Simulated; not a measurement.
# I_N (+1) in a 126-atom cell of Si3N4 (P6_3/m), part 2 of 2

Wanted: the geometry of I_N at charge +1 in Si3N4 (P6_3/m), and the states that it brings. We take a cell of 126 host atoms with 1 N taken out and 1 I put in.

Plane-wave PAW DFT, PBEsol; relaxation and single points of a defect supercell at fixed charge in a uniform background.

So far. Step 2 (Relaxation, PBEsol): Among the atoms that came to bonding distance: Si59–Si17 2.35 Å (from 2.91); Si56–Si52 2.51 Å (from 3.00); Si56–N76 1.92 Å (from 3.09).

### Step 3. Single point on the relaxed structure

Level of this step: plane-wave PAW DFT, PBEsol; single point of a charged defect supercell on the structure relaxed with PBEsol; PAW set soft_1.

Defect states can disperse in a cell of this size, so the energy is taken again at a 2×2×2 shifted mesh, on the relaxed structure. This run also reports how far each state near the gap is spread, and the spin density at the nuclei.

The sampling is now a 2×2×2 shifted mesh.

File qp1_M1.point/input.yaml:

```yaml
crystal:
  checkpoint: "../qp1_M1.relax.run"
  host: checkpoint
total_charge: 1
basis:
  ecutwfc: 420
  xc_grid: 2
hamiltonian:
  xc: pbesol
  pseudopotentials: { kind: paw, paw: { folder: soft_1 }, xc_functional: pbe }
kpoints:
  mp_grid: { grid: [2, 2, 2], shift: [0.5, 0.5, 0.5] }
magnetization:
  spin_polarized: true
  initial_magnetization: 1
  spin_locking: { lock_magnetization: hard }
scf:
  occupations: { method: fermi_dirac, width: 0.01 }
  max_iter: 100
output:
  forces: true
  eigenvalues: true
  charged_corrections:
    epsilon: [4.29, 4.29, 4.37]
    static_epsilon: [8.29, 8.29, 8.25]
    defect_position: [0.576408, 0.453208, 0.583333]
  eigenstates: { localisation: true }
  populations: true
  efg: {}
checkpoint:
  read: "../qp1_M1.relax.run"
  write: "../qp1_M1.point.run"
  compress: false
  write_wavefunctions: false
  write_every: 100000
```

Started as:

```sh
dft run input.yaml --threads 4 --pin off --max-ram 15073MiB --backend cpu --events-out ev --progress --plain --runs-dir out
```

Numbers of over 12 decimals in the logs are rounded to 6 here.

Output:

```text
[...]
crystal.checkpoint: the structure is that of <dir>, a `relax` run, at its step 13: its result, under pbesol at a charge of 1 e; 126 atoms read, 0 with a starting moment; crystal.structure_sha256 for this input is
I: output.efg is read without spin–orbit coupling, which moves field gradients at and beside such atoms by some per cent and up to a factor of two; PAW files take it under magnetization.noncollinear and magnetization.spin_orbit
[...]
Crystal: 126 atoms, lattice volume = 1318.628 Å³
Basis set: ecut = 420 eV, 25805 PW (Γ), exchange–correlation on 180×180×120 points (8 copies of the dense FFT grid, shifted against one another)
Bands: 420, of which v1, the nominal top of the filled ones, is band 294 counted from 1 (293 counted from 0)
Symmetry: 1 space group operations
[...]
k-points: 4 of 8 (time reversal used)
[...]
Starting moments: Σ|m| = 1 μB on 126 of 126 sites; this step starts from the density that it was given
[...]
iter 1 solved again at ethr=1.64e-7 eV; its pass at ethr=3.10e-3 eV (dr2=9.63e-4 eV) is discarded
[...]
SCF iter   5: F=-68018.684073 eV  HF=-68018.684073 eV  |F-HF|=2.82e-9  |Δ(HF+E_count)|=   2.43e-8  Δρ=2.25e-7 (↑2.25e-7 ↓2.13e-7)  dr2=3.46e-9  dr2_m=4.27e-11  M=1.000 μB ∫|m|=1.038 μB  ethr=5.15e-12  ⟨swp⟩=3.0  Hψ=7476  notcnv=0
SCF 1 converged in 5 iterations: F = -68018.684073 eV  dr2 = 3.46e-9
[...]
SCF converged after 5 iterations
Magnetization: 1.0000 μB (294.0000 up, 293.0000 down)
Absolute magnetization: 1.0386 μB (∫|ρ↑−ρ↓|, with the PAW one-centre terms)
[...]
Per-site moments (μB) at R_I (Å): [(0.000252349, 0.712690), (6.773214480439584e-5, 0.714531), (2.4496064061398163e-6, 0.714590), [... 123 left out ...]
Free energy (F): -68018.684073 eV
[...]
Internal energy: -68018.684073 eV  (E = F + TS)
E sigma→0 (E₀):  -68018.684073 eV
Fermi energy:    11.350883 (↑ 11.642327, ↓ 10.085580) eV
[...]
--- Forces (eV/Å), atoms counted from 1 ---
  atom   1  Si     0.00019208     0.00060744     0.00393583
  atom   2  Si     0.00345150    -0.00253288    -0.00035589
  [... 38 atoms left out ...]
  atom  41  N     -0.00697653     0.01443171     0.00140840
  [... 14 atoms left out ...]
  atom  56  Si    -0.00070021     0.00648579     0.00226449
  [... 2 atoms left out ...]
  atom  59  Si     0.00251550    -0.00803686    -0.00006101
  [... 2 atoms left out ...]
  atom  62  N     -0.00034780     0.00230154    -0.00135212
  [... 3 atoms left out ...]
  atom  66  N     -0.00304815    -0.00101640     0.00202239
  [... 16 atoms left out ...]
  atom  83  I      0.00570106    -0.00220735    -0.00443675
  [... 17 atoms left out ...]
  atom 101  Si    -0.00276815     0.00684868     0.00663818
  [... 6 atoms left out ...]
  atom 108  N      0.00498117    -0.00324860    -0.00035848
  [... 14 atoms left out ...]
  atom 123  N     -0.00169516    -0.00197292     0.00094750
  [... 1 atom left out ...]
  atom 125  N     -0.00295602     0.00100005     0.00239700
  [... 1 atom left out ...]
  max |Σ_I F_I| component: 1.44e-5 eV/Å
--- PAW observables at the nuclei: V_zz in 10²¹ V/m², potentials from the cell's mean, atoms counted from 1 ---
  [... 80 lines on atoms farther from the defect left out ...]
  atom  41  N  V_zz =    +3.467315   η = 0.9419   by run symmetry: allowed
            electrostatic potential = -516.196406 V   contact ρ = 1404.995066 e/Å³   contact ρ_s (e/Å³): all electrons +1.381765, valence +1.431884
  [... 28 lines on atoms farther from the defect left out ...]
  atom  56  Si V_zz =    +5.500148   η = 0.0503   by run symmetry: allowed
[...]
atom  59  Si V_zz =    -1.561904   η = 0.6677   by run symmetry: allowed
[...]
atom  62  N  V_zz =    -4.094825   η = 0.4495   by run symmetry: allowed
[...]
atom  66  N  V_zz =    -4.475961   η = 0.0865   by run symmetry: allowed
[...]
atom  83  I  V_zz =   +30.076916   η = 0.7103   by run symmetry: allowed
[...]
atom 101  Si V_zz =    +5.703965   η = 0.3827   by run symmetry: allowed
[...]
atom 108  N  V_zz =    -4.603850   η = 0.0436   by run symmetry: allowed
[...]
atom 123  N  V_zz =    -5.152849   η = 0.3797   by run symmetry: allowed
[...]
atom 125  N  V_zz =    -4.576142   η = 0.5965   by run symmetry: allowed
[...]
F Makov-Payne    = n/a  (the rows are of the electrons' constant alone; dft place-levels tells what screens the charge)
[...]
--- Band table (eV; the first three rows and the last of 8) ---
[...]
[... further k-points left out ...]
--- Löwdin populations: 126 sites ---
  site symbol       q [e]    m [muB]
     0     Si      2.6324     0.0020
     1     Si      2.6375     0.0000
  [... 38 atoms left out ...]
    40      N      5.8918     0.0832
  [... 14 atoms left out ...]
    55     Si      2.7805     0.0008
  [... 2 atoms left out ...]
    58     Si      3.0058     0.3586
  [... 2 atoms left out ...]
    61      N      5.8901    -0.0000
  [... 3 atoms left out ...]
    65      N      5.8925     0.0275
  [... 16 atoms left out ...]
    82      I     16.5196     0.0194
  [... 17 atoms left out ...]
   100     Si      2.8607     0.0028
  [... 6 atoms left out ...]
   107      N      5.8874     0.0001
  [... 14 atoms left out ...]
   122      N      5.9037     0.0001
  [... 1 atom left out ...]
   124      N      5.8901     0.0124
  [... 1 atom left out ...]
  spilling = 0.014048 (of n_electrons = 587.000000)
```

The job ended after 8 min (4 threads of Arm Neoverse V1, shared host; peak memory 10 GiB).

Under PBEsol at a 2×2×2 shifted mesh the largest force component on this structure is 0.01 eV/Å.

From eigenstates.tsv, first k-point; energies on the run's zero. The participation number counts the atoms that a state is spread over, of 126; bands count from 0.

```csv
spin,band,energy (eV),occupation,participation,largest share on,share
down,287,7.866,1.00,29.1,N103,0.13
down,288,7.930,1.00,54.3,N61,0.05
down,289,8.015,1.00,33.4,N24,0.09
down,290,8.068,1.00,40.8,N105,0.08
down,291,8.139,1.00,47.9,N63,0.06
down,292,8.270,1.00,19.9,I83,0.11
down,293,11.907,0.00,10.0,Si59,0.26
down,294,12.517,0.00,20.6,Si101,0.15
down,295,12.658,0.00,35.8,Si56,0.08
down,296,12.789,0.00,48.3,Si56,0.08
down,297,12.819,0.00,83.9,Si101,0.04
up,288,7.924,1.00,52.2,N61,0.05
up,289,7.997,1.00,37.2,N66,0.07
up,290,8.062,1.00,38.6,N105,0.09
up,291,8.130,1.00,46.4,N63,0.06
up,292,8.261,1.00,20.5,I83,0.10
up,293,10.799,1.00,7.7,Si59,0.30
up,294,12.497,0.00,19.8,Si101,0.16
up,295,12.639,0.00,36.7,Si56,0.08
up,296,12.767,0.00,42.3,Si56,0.08
up,297,12.796,0.00,88.4,Si101,0.03
up,298,12.928,0.00,68.5,I83,0.05
```

Under PBEsol at the first k-point of a 2×2×2 shifted mesh, the highest filled state is spin up, spread over 8 of 126 atoms, and the lowest empty one, 1.11 eV above it, is spin down, spread over 10 of 126 atoms.

Valence electrons by atom (Löwdin), nearest atoms first, with the excess over far atoms of the same element, which can also hold differences between inequivalent host sites (the log counts sites from 0):

```csv
atom,distance from the centre (Å),electrons,excess
I83,0.77,16.520,-
Si101,2.07,2.861,0.225
Si59,2.35,3.006,0.370
Si56,2.70,2.780,0.144
N108,2.90,5.887,-0.015
N66,2.90,5.892,-0.010
N41,2.94,5.892,-0.011
N62,2.95,5.890,-0.013
```

The largest moments in the atoms' spheres: Si59 0.07, N41 0.06, N24 0.03, N39 0.03, Si17 0.03, N81 0.02 μB.

Isotropic hyperfine couplings from the contact spin densities (Fermi contact term with core polarisation, no dipolar part), the largest:

```csv
atom,isotope,distance from the centre (Å),contact spin density (e/Å³),A (MHz)
Si59,29Si,2.35,2.33,-306.5
Si14,29Si,3.45,0.914,-120.3
Si54,29Si,3.38,0.517,-68.1
N41,14N,2.94,1.38,66.2
Si96,29Si,4.50,0.502,-66.1
I83,127I,0.77,0.340,45.4
N81,14N,2.99,0.688,32.9
N39,14N,5.00,0.570,27.3
Si17,29Si,4.39,0.190,-25.0
N24,14N,4.97,0.242,11.6
```

From the caveats of place-levels on the PBEsol run of this state at a 2×2×2 shifted mesh, each cut to its opening words:

- charge +1 (1 μB): it parts from the run at its places by a charge that spreads by about 1.6 Å along one vector (1.5 Å or more is wide), by the spins about the atoms, where the [...]
- charge +1 (1 μB): the far atoms show a dipole or second moment of the defect's charge, for which the correction takes or leaves out 0.077 eV: further moments aren't read, and [...]
- charge +1 (1 μB): flagged: stability check not made

### Step 4. Outcome

| Quantity | Value |
| --- | --- |
| charge | +1 |
| total moment | 1.00 μB, locked in the input |
| energy gained in the first finished relaxation of this state as set up | 32.46 eV, from the randomly displaced start |
| largest displacement from the ideal sites | 0.96 Å |
| neighbours of I83 | Si 2.37, Si 2.52, Si 2.56, N 2.73, N 2.79, N 2.85 Å |
| correction by place-levels, image charge and alignment (PBEsol) | 0.52 eV |
| move of I83 off its site | 0.76 Å |
| highest filled state at the first k-point | spin up, spread over 8 of 126 atoms |
| lowest empty state at the first k-point | 1.11 eV above it, spin down, spread over 10 of 126 atoms |
| largest contact hyperfine coupling | -306 MHz (29Si, Si59) |

In words: At charge +1 the cell relaxes by 32.46 eV from its start (a figure that depends in part on that start) in its first finished relaxation; after the last one (PBEsol) atoms stand up to 0.96 Å from the ideal sites; at the first k-point the highest filled state is spread over 8 of 126 atoms and the lowest empty one lies 1.11 eV above it. place-levels (PBEsol) holds charge +1 at 1 μB, and puts (+2/+1) at 2.55 eV and (+1/0) at 2.63 eV above the valence top, with a gap of 4.19 eV. The energy fell by 32.461 eV from the randomly displaced start; against the sites as typed, Si56 ends farthest off, by 0.96 Å, once the mean shift is taken out. I83 ends 0.77 Å from where it was put, so the defect's name tells the start alone. Against a neutral run at the same places, place-levels reads the difference in charge as wide (1.64 Å where it is widest against the cell, wide from 1.51 Å); the carrier so read can be that of either run. Limits: the images are only 8.7 Å apart; PBEsol makes the gap too small and tends to spread out bound carriers; spin–orbit coupling, which can matter with heavy atoms, is left out.

[Logs are printed without paths, hosts, clocks, repeated set-up lines and the standing remarks that a program may print on its own settings, such as how far it seeks lower states.]

[Hosts, paths, dates, database ids (printed as entryN), source tags and the programs' standing remarks are cut or masked in the printed files.]

[A defect's name tells the site on which it was built; relaxed atoms can leave that site.]

[For some hosts the program warned that the k-mesh of the response run may be too coarse for force constants and the static dielectric constant; such warnings are not shown here.]
